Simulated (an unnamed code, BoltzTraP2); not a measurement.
# Band extrema and thermoelectric coefficients of GaP

How do electrons and holes move in GaP? Find the band edges, their curvature and the transport coefficients against doping.

Main program and level: unnamed code; DFT LDA, scalar-relativistic, plane waves, PAW.

## 1. Set-up

The structure is trigonal, space group R-3m (No. 166). The conventional cell has a = 3.886 Å, b = 3.886 Å, c = 19.292 Å, α = 90.00°, β = 90.00°, γ = 120.00°. Ga has 3 P at 2.40 Å and 1 Ga at 2.49 Å nearest. Nearest to P lie 1 P at 2.21 Å and 3 Ga at 2.40 Å. Farther neighbours are not listed.

## 2. A first look on a coarse mesh

A cheap first run: it tells metal from semiconductor and sets the mesh and the occupations of what follows.

input.yaml reads:

```yaml
crystal:
  lattice:
    - [1.943015, 1.1218, 6.43081]
    - [-1.943015, 1.1218, 6.43081]
    - [0.0, -2.243601, 6.43081]
  atoms:
    - { symbol: Ga, position: [0.435372, 0.435372, 0.435372] }
    - { symbol: Ga, position: [0.564628, 0.564628, 0.564628] }
    - { symbol: P, position: [0.057389, 0.057389, 0.057389] }
    - { symbol: P, position: [0.942611, 0.942611, 0.942611] }
kpoints:
  mp_grid: { grid: [6, 6, 6] }
hamiltonian:
  xc: lda
scf:
  occupations: { method: gaussian, width: 0.1 }
output:
  forces: true
  stress: true
  eigenvalues: true
```

Started as:

```bash
$ dft run input.yaml --threads 2 --pin off --max-ram 5120MiB --backend cpu --events-out ev --progress --plain --runs-dir out
```

Numbers of over 12 decimals in the logs are rounded to 6 here.

Output:

```text
basis.fft_grid_basis auto: the FFT boxes are laid along the combinations [[1, 0, -1], [0, 1, -1], [0, 0, 1]] of the cell's own vectors, 3.886, 3.886 and 6.811 Å long. The dense box has 27×27×48 points. Along the cell's own vectors, as sized, it would have 48×48×48, 3.16 times as many. Of the 12 symmetry operations that the crystal satisfies within crystal.symmetry.tolerance (time reversal apart; of a slab, those that [...]
Engine: dft, x86_64-unknown-linux-gnu
Pseudopotentials: kind: paw
Pseudopotential: Ga, paw, valence charge 13, recommended cutoff 420 eV (normal), Ga.paw
Pseudopotential: P, paw, valence charge 5, recommended cutoff 420 eV (normal), P.paw
Functional definition: SPW92
  exchange = slater_x
  correlation = pw_c
Crystal: 4 atoms, lattice volume = 84.102 Å³
Basis set: ecut = 420 eV, 1677 PW (Γ), FFT grids on a1−a3, a2−a3, a3
Bands: 22, of which v1, the nominal top of the filled ones, is band 18 counted from 1 (17 counted from 0)
Symmetry: 12 space group operations
Space group: R-3m (ITA 166), of the structure as read, at distance tolerance 4.4e-5 Å
k-points: 32 of 216
Non-local potential: Ga, projectors of the file, l = 0: 2, l = 1: 2, l = 2: 3, l = 3: 1
Non-local potential: P, projectors of the file, l = 0: 2, l = 1: 2, l = 2: 2
PAW form: soft (Blöchl's): semilocal exchange-correlation on the pseudo side does not see the compensation charge
PAW frozen core: Ga, regenerated for the run's functional, and the local potential with it (the file was generated under x = pbe(κ = 0.804, μ = 0.219515), c = pbe(β = 0.066725))
PAW frozen core: P, regenerated for the run's functional, and the local potential with it (the file was generated under x = pbe(κ = 0.804, μ = 0.219515), c = pbe(β = 0.066725))
PAW one-centre angular grid: Ga, 590 points (default); XC on 64 Gauss nodes
PAW one-centre angular grid: P, 110 points (default); XC on 64 Gauss nodes
Initial density: superposition of atomic densities (neutral atoms: chi_scale 0, normalization atom), corrected by the library's trained network
Initial wavefunctions: pseudopotential atomic-orbital guess
Functional: x = slater, c = lda
SCF iter   1: F=—  HF=-8866.947310 eV  |F-HF|=—  |Δ(HF+E_count)|=         —  Δρ=6.44e-3  dr2=7.02e-2  ethr=1.77e-3  ⟨swp⟩=6.3  Hψ=3573  notcnv=0
preconditioner: auto → Resta (q_TF=auto, 2.369 Å⁻¹)  ε∞=4.2  [insulator: Δε(μ)=0.640 eV  Ē_g=13.620 eV  σ=0.100 eV  W_gap=1.00  n_scr=22 (ndim 8)  ℏωp=24.3 eV  f_vac=0.016  D(μ)=0.00/eV (n_scr^D=0)  ε∞_Penn≈4.2]
SCF iter   2: F=—  HF=-8866.928679 eV  |F-HF|=—  |Δ(HF+E_count)|=   1.86e-2  Δρ=3.10e-3  dr2=7.19e-3  ethr=1.95e-4  ⟨swp⟩=2.0  Hψ=1102  notcnv=0
SCF iter   3: F=—  HF=-8866.926933 eV  |F-HF|=—  |Δ(HF+E_count)|=   1.75e-3  Δρ=9.27e-4  dr2=7.30e-4  ethr=2.00e-5  ⟨swp⟩=2.0  Hψ=1280  notcnv=0
SCF iter   4: F=—  HF=-8866.926709 eV  |F-HF|=—  |Δ(HF+E_count)|=   2.25e-4  Δρ=4.60e-4  dr2=1.30e-4  ethr=2.03e-6  ⟨swp⟩=2.0  Hψ=1286  notcnv=0
SCF iter   5: F=—  HF=-8866.926678 eV  |F-HF|=—  |Δ(HF+E_count)|=   3.07e-5  Δρ=9.41e-5  dr2=1.05e-5  ethr=3.60e-7  ⟨swp⟩=2.0  Hψ=1207  notcnv=0
SCF iter   6: F=—  HF=-8866.926679 eV  |F-HF|=—  |Δ(HF+E_count)|=   1.61e-6  Δρ=2.63e-5  dr2=3.65e-7  ethr=2.91e-8  ⟨swp⟩=2.9  Hψ=1387  notcnv=0
SCF iter   7: F=-8866.926679 eV  HF=-8866.926679 eV  |F-HF|=1.34e-9  |Δ(HF+E_count)|=   2.02e-8  Δρ=4.26e-6  dr2=1.17e-8  ethr=2.78e-10  ⟨swp⟩=7.7  Hψ=3526  notcnv=0
SCF 1 converged in 7 iterations: F = -8866.926679 eV  dr2 = 1.17e-8
  greatest PAW one-centre occupation: 0.994 electrons in one spin orbital (limit 2), on the Ga atom at site 1 (counted from 0), in its partial waves of l = 2
SCF converged after 7 iterations
Free energy (F): -8866.926679 eV
Harris-Foulkes:  -8866.926679 eV  (|F-HF|=1.34e-9)
Internal energy: -8866.926679 eV  (E = F + TS)
E sigma→0 (E₀):  -8866.926679 eV
Fermi energy:    7.065991 eV
--- Per-component energies (eV) ---
  E_band       = -139.087000
  E_kinetic    = 371.992186
  E_local      = -4528.843260  (includes V_loc(G=0)·N_el)
  E_nonlocal   = 921.892879
  E_hartree    = 2088.040150
  E_xc         = -259.572174
  E_vxc        = -238.401535  (∫ρ·V_xc dr)
  E_paw        = -4904.151429  (= ΣΔE_a)
  E_vpaw       = -841.805270  (= ΣTr[D̂ρ^β])
  E_aug_tail   = -0.000227  (compensation charges beyond the density's cutoff)
  E_ewald      = -2559.976468
  E_core_change = 3.691663  (= ΣΔE_core)
  E_smearing   = -0.000000  (= −TS)
  E_closure    = -0.000000  (closes the sum)
  Σ components = -8866.926679   (vs F -8866.926679, Δ=0.00e0)
--- Forces (eV/Å), atoms counted from 1 ---
  atom   1  Ga     0.00000000    -0.00000000     0.04508591
  atom   2  Ga    -0.00000000     0.00000000    -0.04508591
  atom   3  P     -0.00000000    -0.00000000     0.12966414
  atom   4  P     -0.00000000     0.00000000    -0.12966414
  max |Σ_I F_I| component: 1.85e-17 eV/Å
--- Stress (GPa, compression-positive) ---
       -4.816769       0.000000       0.000000
        0.000000      -4.816769      -0.000000
        0.000000      -0.000000      -4.682340
  P = ⅓ Tr σ = -4.7720 GPa (-47.720 kbar)
--- Band table (eV; the first three rows and the last of 32) ---
  k-point 0: bands = [... 14 lower, 4.9268, 6.4268, 6.7153, 6.7153, 7.6755, 8.0125, 9.3948, 10.2932]
  k-point 1: bands = [... 14 lower, 4.6040, 4.6292, 5.9383, 6.1083, 8.8122, 9.0722, 9.3750, 10.9911]
  k-point 2: bands = [... 14 lower, 2.2912, 4.0944, 4.7867, 5.2853, 8.4570, 9.2747, 9.8915, 11.4035]
  k-point 31: bands = [... 14 lower, 5.0190, 5.0190, 6.4575, 6.4575, 7.6775, 8.9401, 10.4883, 10.4883]
```

The job ended after 0.92 s (2 threads of Intel Xeon 6975P-C (Granite Rapids), shared host; peak memory 0.38 GiB; 1.7 s of CPU time).

Numbers from this step:

```yaml
free_energy: -8866.9267 eV
pressure: -4.772 GPa
energy_per_atom: -2216.7317 eV
volume_per_atom: 21.03 Å³
vbm_k: 0, 0, 0
cbm_k: 0, -0.5, -0.5
gap_on_the_ground_state_mesh: 0.7068 eV
direct_gap_on_the_ground_state_mesh: 0.9602 eV
```

Force by atom:

```tsv
atom	x (eV/Å)	y (eV/Å)	z (eV/Å)	size
Ga1	0.000	0.000	0.045	0.045
Ga2	0.000	0.000	-0.045	0.045
P3	0.000	0.000	0.130	0.130
P4	0.000	0.000	-0.130	0.130
```

The cell starts stretched (-4.8 GPa), and the mesh shows a gap of 0.71 eV.

## 3. Relaxing the structure

Gaps and masses hang on the geometry, which is therefore relaxed at this level first.

input.yaml, the sections that differ from step 2:

```yaml
kpoints:
  mp_grid: { grid: [9, 9, 9] }
scf:
  occupations: { method: gaussian, width: 0.02 }
output:
  forces: true
  stress: true
  eigenvalues: true
  write_density: true
  write_potential: true
  elf: true
  volumetric_format: npy
relax:
  adjacent_minimum: "off"
  f_tol: 0.005
  max_steps: 80
  cell: { stress_tol: 0.05 }
# crystal, hamiltonian: as in step 2
```

Output:

```text
[...]
Crystal: 4 atoms, lattice volume = 84.102 Å³
Basis set: ecut = 420 eV, 1677 PW (Γ), FFT grids on a1−a2, a2, −a2+a3
Bands: 22, of which v1, the nominal top of the filled ones, is band 18 counted from 1 (17 counted from 0)
Symmetry: 12 space group operations
[...]
k-points: 85 of 729
[...]
SCF iter   1: F=—  HF=-8866.965273 eV  |F-HF|=—  |Δ(HF+E_count)|=         —  Δρ=6.69e-3  dr2=7.49e-2  ethr=1.77e-3  ⟨swp⟩=7.0  Hψ=9905  notcnv=0
[...]
SCF iter   7: F=-8866.943491 eV  HF=-8866.943491 eV  |F-HF|=1.30e-9  |Δ(HF+E_count)|=   3.46e-8  Δρ=4.32e-6  dr2=1.19e-8  ethr=2.78e-10  ⟨swp⟩=11.4  Hψ=14448  notcnv=0
SCF 1 converged in 7 iterations: F = -8866.943491 eV  dr2 = 1.19e-8
[...]
relax step   1: F+E_penalty+E_count = -8866.94349097 eV  Δ(F+E_penalty+E_count) = +0.000e0 eV  max|allowed force component| = 1.244e-1 eV/Å  Δτ_max = 0.0000 Å  P = -4.777 GPa  Ω = 84.102 Å³  (7 SCF iters, dr2 threshold 1.00e-7 eV, accepted)
Crystal: 4 atoms, lattice volume = 80.005 Å³
Basis set: ecut = 420 eV, 1545 PW (Γ), FFT grids on a1−a2, a2, −a2+a3
[...]
iter 1 solved again at ethr=2.99e-5 eV; its pass at ethr=3.10e-3 eV (dr2=1.07e-2 eV) is discarded
[...]
SCF iter   6: F=-8867.027658 eV  HF=-8867.027658 eV  |F-HF|=7.78e-8  |Δ(HF+E_count)|=   5.94e-7  Δρ=1.61e-5  dr2=1.49e-7  ethr=1.11e-9  ⟨swp⟩=13.0  Hψ=17887  notcnv=0
SCF 2 converged in 6 iterations: F = -8867.027658 eV  dr2 = 1.49e-7
relax step   2: F+E_penalty+E_count = -8867.02765841 eV  Δ(F+E_penalty+E_count) = -8.417e-2 eV  max|allowed force component| = 1.028e-1 eV/Å  Δτ_max = 0.0154 Å  P = -1.465 GPa  Ω = 80.005 Å³  energy of the carried Pulay correction = +9.722e-4 eV  (6 SCF iters, dr2 threshold 4.00e-7 eV, accepted)
Crystal: 4 atoms, lattice volume = 78.354 Å³
Basis set: ecut = 420 eV, 1527 PW (Γ), FFT grids on a1−a2, a2, −a2+a3
[...]
SCF iter   5: F=-8867.034993 eV  HF=-8867.034993 eV  |F-HF|=1.30e-9  |Δ(HF+E_count)|=   2.59e-6  Δρ=1.80e-5  dr2=2.82e-7  ethr=1.11e-9  ⟨swp⟩=12.2  Hψ=18246  notcnv=0
SCF 3 converged in 5 iterations: F = -8867.034993 eV  dr2 = 2.82e-7
relax step   3: F+E_penalty+E_count = -8867.03499273 eV  Δ(F+E_penalty+E_count) = -7.334e-3 eV  max|allowed force component| = 2.992e-2 eV/Å  Δτ_max = 0.0061 Å  P = +0.246 GPa  Ω = 78.354 Å³  energy of the carried Pulay correction = +1.378e-3 eV  (5 SCF iters, dr2 threshold 4.00e-7 eV, accepted)
[...]
relax step   4: F+E_penalty+E_count = -8867.03527450 eV  Δ(F+E_penalty+E_count) = -2.818e-4 eV  max|allowed force component| = 3.902e-3 eV/Å  Δτ_max = 0.0024 Å  P = +0.008 GPa  Ω = 78.561 Å³  energy of the carried Pulay correction = +1.327e-3 eV  (3 SCF iters, dr2 threshold 4.00e-7 eV, accepted)
[...]
relax step   5: F+E_penalty+E_count = -8867.03412398 eV  Δ(F+E_penalty+E_count) = +1.151e-3 eV  max|allowed force component| = 3.676e-3 eV/Å  Δτ_max = 0.0000 Å  P = -0.001 GPa  Ω = 78.561 Å³  stress off target by 5.50e-2 GPa  SCF on the basis re-selected at this cell (its energy is not comparable with the rows above)  (7 SCF iters)
[...]
relax step   6: F+E_penalty+E_count = -8867.03413189 eV  Δ(F+E_penalty+E_count) = -7.911e-6 eV  max|allowed force component| = 3.242e-4 eV/Å  Δτ_max = 0.0004 Å  P = -0.003 GPa  Ω = 78.565 Å³  energy of the carried Pulay correction = -1.672e-6 eV  (3 SCF iters, dr2 threshold 7.56e-9 eV, accepted)
[...]
SCF iter   1: F=—  HF=-8867.034135 eV  |F-HF|=—  |Δ(HF+E_count)|=         —  Δρ=2.94e-6  dr2=6.43e-9  ethr=5.46e-7  ⟨swp⟩=3.9  Hψ=15166  notcnv=0
eigensolver tolerance schedule: the retry pair's looser diagonalisation over-reported the residual by 30563.93 of it (diagonalisation noise at an unbounded share of the residual, at the tolerance the schedule requests for it); recorded, not acted on — ethr = c·dr2/N_el stays at c = 1.0e-1
[...]
SCF iter   2: F=—  HF=-8867.034134 eV  |F-HF|=—  |Δ(HF+E_count)|=   4.47e-7  Δρ=1.45e-6  dr2=1.97e-9  ethr=1.79e-11  ⟨swp⟩=4.2  Hψ=5084  notcnv=0
[...]
SCF iter   4: F=-8867.034134 eV  HF=-8867.034134 eV  |F-HF|=1.82e-11  |Δ(HF+E_count)|=  1.02e-10  Δρ=1.91e-7  dr2=1.91e-11  ethr=1.00e-12  ⟨swp⟩=7.1  Hψ=11973  notcnv=0
SCF 7 converged in 4 iterations: F = -8867.034134 eV  dr2 = 1.91e-11
relax step   7: F+E_penalty+E_count = -8867.03413435 eV  Δ(F+E_penalty+E_count) = -2.456e-6 eV  max|allowed force component| = 3.189e-4 eV/Å  Δτ_max = 0.0000 Å  P = -0.003 GPa  Ω = 78.565 Å³  stress off target by 4.66e-3 GPa  SCF on the basis re-selected at this cell (its energy is not comparable with the rows above)  (4 SCF iters)
basis re-selected at this cell: Δ(F+E_penalty+E_count) = -2.456e-6 eV, ΔP = -0.000 GPa vs the last step (what re-selecting the basis moved, of the pressure what is left beyond the Pulay correction that the steps carried, after the strain that the cell walked since its last selection, with what the two solves' SCF thresholds leave and, on support functions, any second-order correction that the steps lacked; it is no m [...]
SCF converged after 4 iterations
Free energy (F): -8867.034134 eV
[...]
Internal energy: -8867.034134 eV  (E = F + TS)
E sigma→0 (E₀):  -8867.034134 eV
Fermi energy:    7.918750 eV
[...]
--- Forces (eV/Å), atoms counted from 1 ---
  atom   1  Ga    -0.00000000     0.00000000    -0.00012631
  atom   2  Ga    -0.00000000    -0.00000000     0.00012631
  atom   3  P     -0.00000000    -0.00000000     0.00031890
  atom   4  P      0.00000000     0.00000000    -0.00031890
  max |Σ_I F_I| component: 1.88e-18 eV/Å
--- Stress (GPa, compression-positive) ---
       -0.004658       0.000000       0.000000
        0.000000      -0.004658      -0.000000
        0.000000      -0.000000       0.001389
  P = ⅓ Tr σ = -0.0026 GPa (-0.026 kbar)
--- Band table (eV; the first three rows and the last of 85) ---
  k-point 0: bands = [... 14 lower, 5.7096, 7.3037, 7.5477, 7.5477, 8.6944, 9.3835, 10.2605, 11.1552]
  k-point 1: bands = [... 14 lower, 5.5337, 6.3596, 7.0633, 7.1963, 9.4875, 9.7962, 10.4841, 11.4535]
  k-point 2: bands = [... 14 lower, 4.5760, 5.1539, 6.4052, 6.5338, 9.7562, 10.0695, 10.4627, 12.4424]
  k-point 84: bands = [... 14 lower, 4.9241, 5.5792, 6.4689, 7.0734, 9.5132, 10.3803, 11.3431, 11.6224]
--- Relaxed structure (5 steps of the walk, 5 accepted, 2 SCFs on fresh bases) ---
  F+E_penalty+E_count = -8867.03413435 eV   max|allowed force component| = 3.189e-4 eV/Å   (the final SCF, on the basis selected at the relaxed cell)
  cell:  # Å, volume = 78.5647 Å³
    - [1.897697, 1.095636, 6.297717]
    - [-1.897697, 1.095636, 6.297717]
    - [0, -2.191272, 6.297716]
  atoms:
    - { symbol: Ga, position: [0.435957, 0.435957, 0.435957] }
    - { symbol: Ga, position: [0.564043, 0.564043, 0.564043] }
    - { symbol: P, position: [0.058052, 0.058052, 0.058052] }
    - { symbol: P, position: [0.941948, 0.941948, 0.941948] }
```

Run time: 16 s. Hardware: 2 threads; peak memory 0.48 GiB.

The steps of the relaxation:

```tsv
step	energy less that of the first step (eV)	largest force component (eV/Å)	pressure (GPa)	volume (Å³)
1	0.0000	0.1244	-4.78	84.10
2	-0.0842	0.1028	-1.46	80.01
3	-0.0915	0.0299	0.25	78.35
4	-0.0918	0.0039	0.01	78.56
5*	-0.0906	0.0037	0.00	78.56
6	-0.0906	0.0003	0.00	78.56
7*	-0.0906	0.0003	0.00	78.56
```

Relaxation steps marked * repeat the geometry before them on a plane-wave basis chosen anew for their cell, so energy and pressure can jump there.

Forces are held to the 12 operations that the run works with; a distortion that breaks them can't arise in this run.

```tsv
conventional cell, symmetrised	before	after	change
a (Å)	3.886	3.795	-2.3 %
b (Å)	3.886	3.795	-2.3 %
c (Å)	19.292	18.893	-2.1 %
volume (Å³/atom)	21.03	19.64	-6.6 %
```

The atoms that moved most (Å, as changes of fractional coordinates times the final cell):

```tsv
atom	dx	dy	dz	length
P3	0.000	0.000	0.013	0.013
P4	0.000	0.000	-0.013	0.013
Ga2	0.000	0.000	-0.011	0.011
Ga1	0.000	0.000	0.011	0.011
```

The relaxed structure:

```xyz
4
Lattice="1.8977 1.0956 6.2977 -1.8977 1.0956 6.2977 0.0000 -2.1913 6.2977" Properties=species:S:1:pos:R:3 pbc="T T T"
Ga    0.0000    0.0000    8.2366
Ga    0.0000    0.0000   10.6566
P     0.0000    0.0000    1.0968
P     0.0000    0.0000   17.7964
```

Numbers from this step:

- free energy: -8867.0341 eV
- pressure: -0.002642 GPa
- energy per atom: -2216.7585 eV
- volume per atom: 19.64 Å³
- CBM k: 0.1111, -0.4444, -0.4444
- gap on the ground-state mesh: 0.7427 eV
- direct gap on the ground-state mesh: 1.147 eV

Electrostatic potential energy in the ac plane of the conventional cell at fractional y = 0.000, with atoms of Ga and P within 0.2 Å of it. With pseudopotentials it is smooth inside the atoms' cores, unlike the true potential.

Values in eV, 24 rows by 14 columns, each cell a mean:
```
-25 -21 -10   3   8  10  11  11  10   9   6  -2 -16 -24
-37 -36 -27  -4   5   7   8   8   8   7   3 -14 -33 -37
 -7  -3   3   7   7   7   5   5   6   7   7   5   1  -5
 11  11  11  11  10  10   9   9   9  10  10  11  11  11
 11  11  11  10  10   9   8   8   8   9  10  11  11  11
 11  11  10   9   8   6   4   4   5   7   9  10  11  11
 11  11  11  10   8   6   4   4   5   7   9  10  11  11
 11  11  11  11  10   9   8   8   9   9  10  11  11  11
  9   9  10  10   9   9   8   7   8   9  10  10   9   9
-11 -10  -5   3   6   7   6   5   6   7   6  -1  -7 -11
-15 -15 -15  -5   5   8   9   9   9   7   2 -10 -16 -15
 -5  -3   1   6   9  10  11  11  11  10   8   4  -1  -4
-10  -8  -3   4   8  10  11  11  10  10   7   1  -5  -9
-15 -16 -15  -5   5   8   8   9   8   7   2 -11 -16 -15
 -7  -5   0   5   7   7   6   5   6   7   7   3  -3  -6
 10  10  10  10  10   9   8   8   9   9  10  10  10  10
 11  11  11  10  10   9   8   7   8   9  10  11  11  11
 11  11  11  10   8   6   4   4   5   7   9  10  11  11
 11  11  10  10   8   6   5   4   5   7   9  10  11  11
 11  11  11  11  10   9   9   9   9  10  10  11  11  11
 10  10  10  10  10   9   8   8   8   9  10  10  10  10
-16 -12  -3   5   7   6   5   5   6   7   6   2  -7 -15
-37 -37 -29  -5   5   8   9   8   8   7   3 -15 -34 -37
-18 -13  -4   5   9  10  11  11  11  10   7   2  -8 -16
```
Columns run along a (3.8 Å; values clipped at the 3rd and 97th percentile), rows up along c (18.9 Å), edges of the conventional cell, whose origin can differ from the input's. Atoms in or near the plane, at fractional coordinates: Ga at (0.00, 0.44), Ga at (0.00, 0.56), P at (0.00, 0.06), P at (0.00, 0.94).

Valence density in the ac plane of the conventional cell at fractional y = 0.000, with atoms of Ga and P within 0.2 Å of it. It is the smooth field of the valence electrons, not physical close to the nuclei.

Ten steps, logarithmic in the rise over the least value, from '_' (0 e/Å³) to '@' (29 e/Å³), each cell a mean:
```
::::::....__________....::::
....::::....____......::::..
............................
____________________________
____________________________
________............________
________......::....________
______________..____________
____________________________
++==::..................--++
@@##==::..________....::++@@
--::....______________..::::
++--::..______________..::==
@@%%==::......__......::++@@
--::....................::--
____________________________
____________......__________
________....::::....________
__________..........________
____________________________
____________________________
..::....................::::
__..::::....______....::::..
::::::..____________....::::
```
Columns run along a (3.8 Å), rows up along c (18.9 Å), edges of the conventional cell, whose origin can differ from the input's. Atoms in or near the plane, at fractional coordinates: Ga at (0.00, 0.44), Ga at (0.00, 0.56), P at (0.00, 0.06), P at (0.00, 0.94).

ELF in the ac plane of the conventional cell at fractional y = 0.000, with atoms of Ga and P within 0.2 Å of it. It is the smooth field of the valence electrons, not physical close to the nuclei.

Ten even steps from '0' (0.02) to '9' (0.83), each cell a mean:
```
67875311246776
03898632479961
56765332346776
11112344332111
00012344332100
00134566654200
00146899975210
00012455432000
11234455543211
12347888875322
00234444443210
55553200124555
33443211124443
00234555554210
22347888876432
11123344432111
00013566542100
00146899985310
00124455543100
00012344431000
11222333332221
57886432357876
02798632479951
88864210135788
```
Columns run along a (3.8 Å), rows up along c (18.9 Å), edges of the conventional cell, whose origin can differ from the input's. Atoms in or near the plane, at fractional coordinates: Ga at (0.00, 0.44), Ga at (0.00, 0.56), P at (0.00, 0.06), P at (0.00, 0.94).

(Part 1 of 3 ends here.)

[Launcher and loader lines and one remark on files are left out of these logs.]

[Logs are printed without paths, hosts, clocks, repeated set-up lines and the standing remarks that a program may print on its own settings, such as how far it seeks lower states.]

[Hosts, paths, dates, database ids (printed as entryN), source tags and the programs' standing remarks are cut or masked in the printed files.]
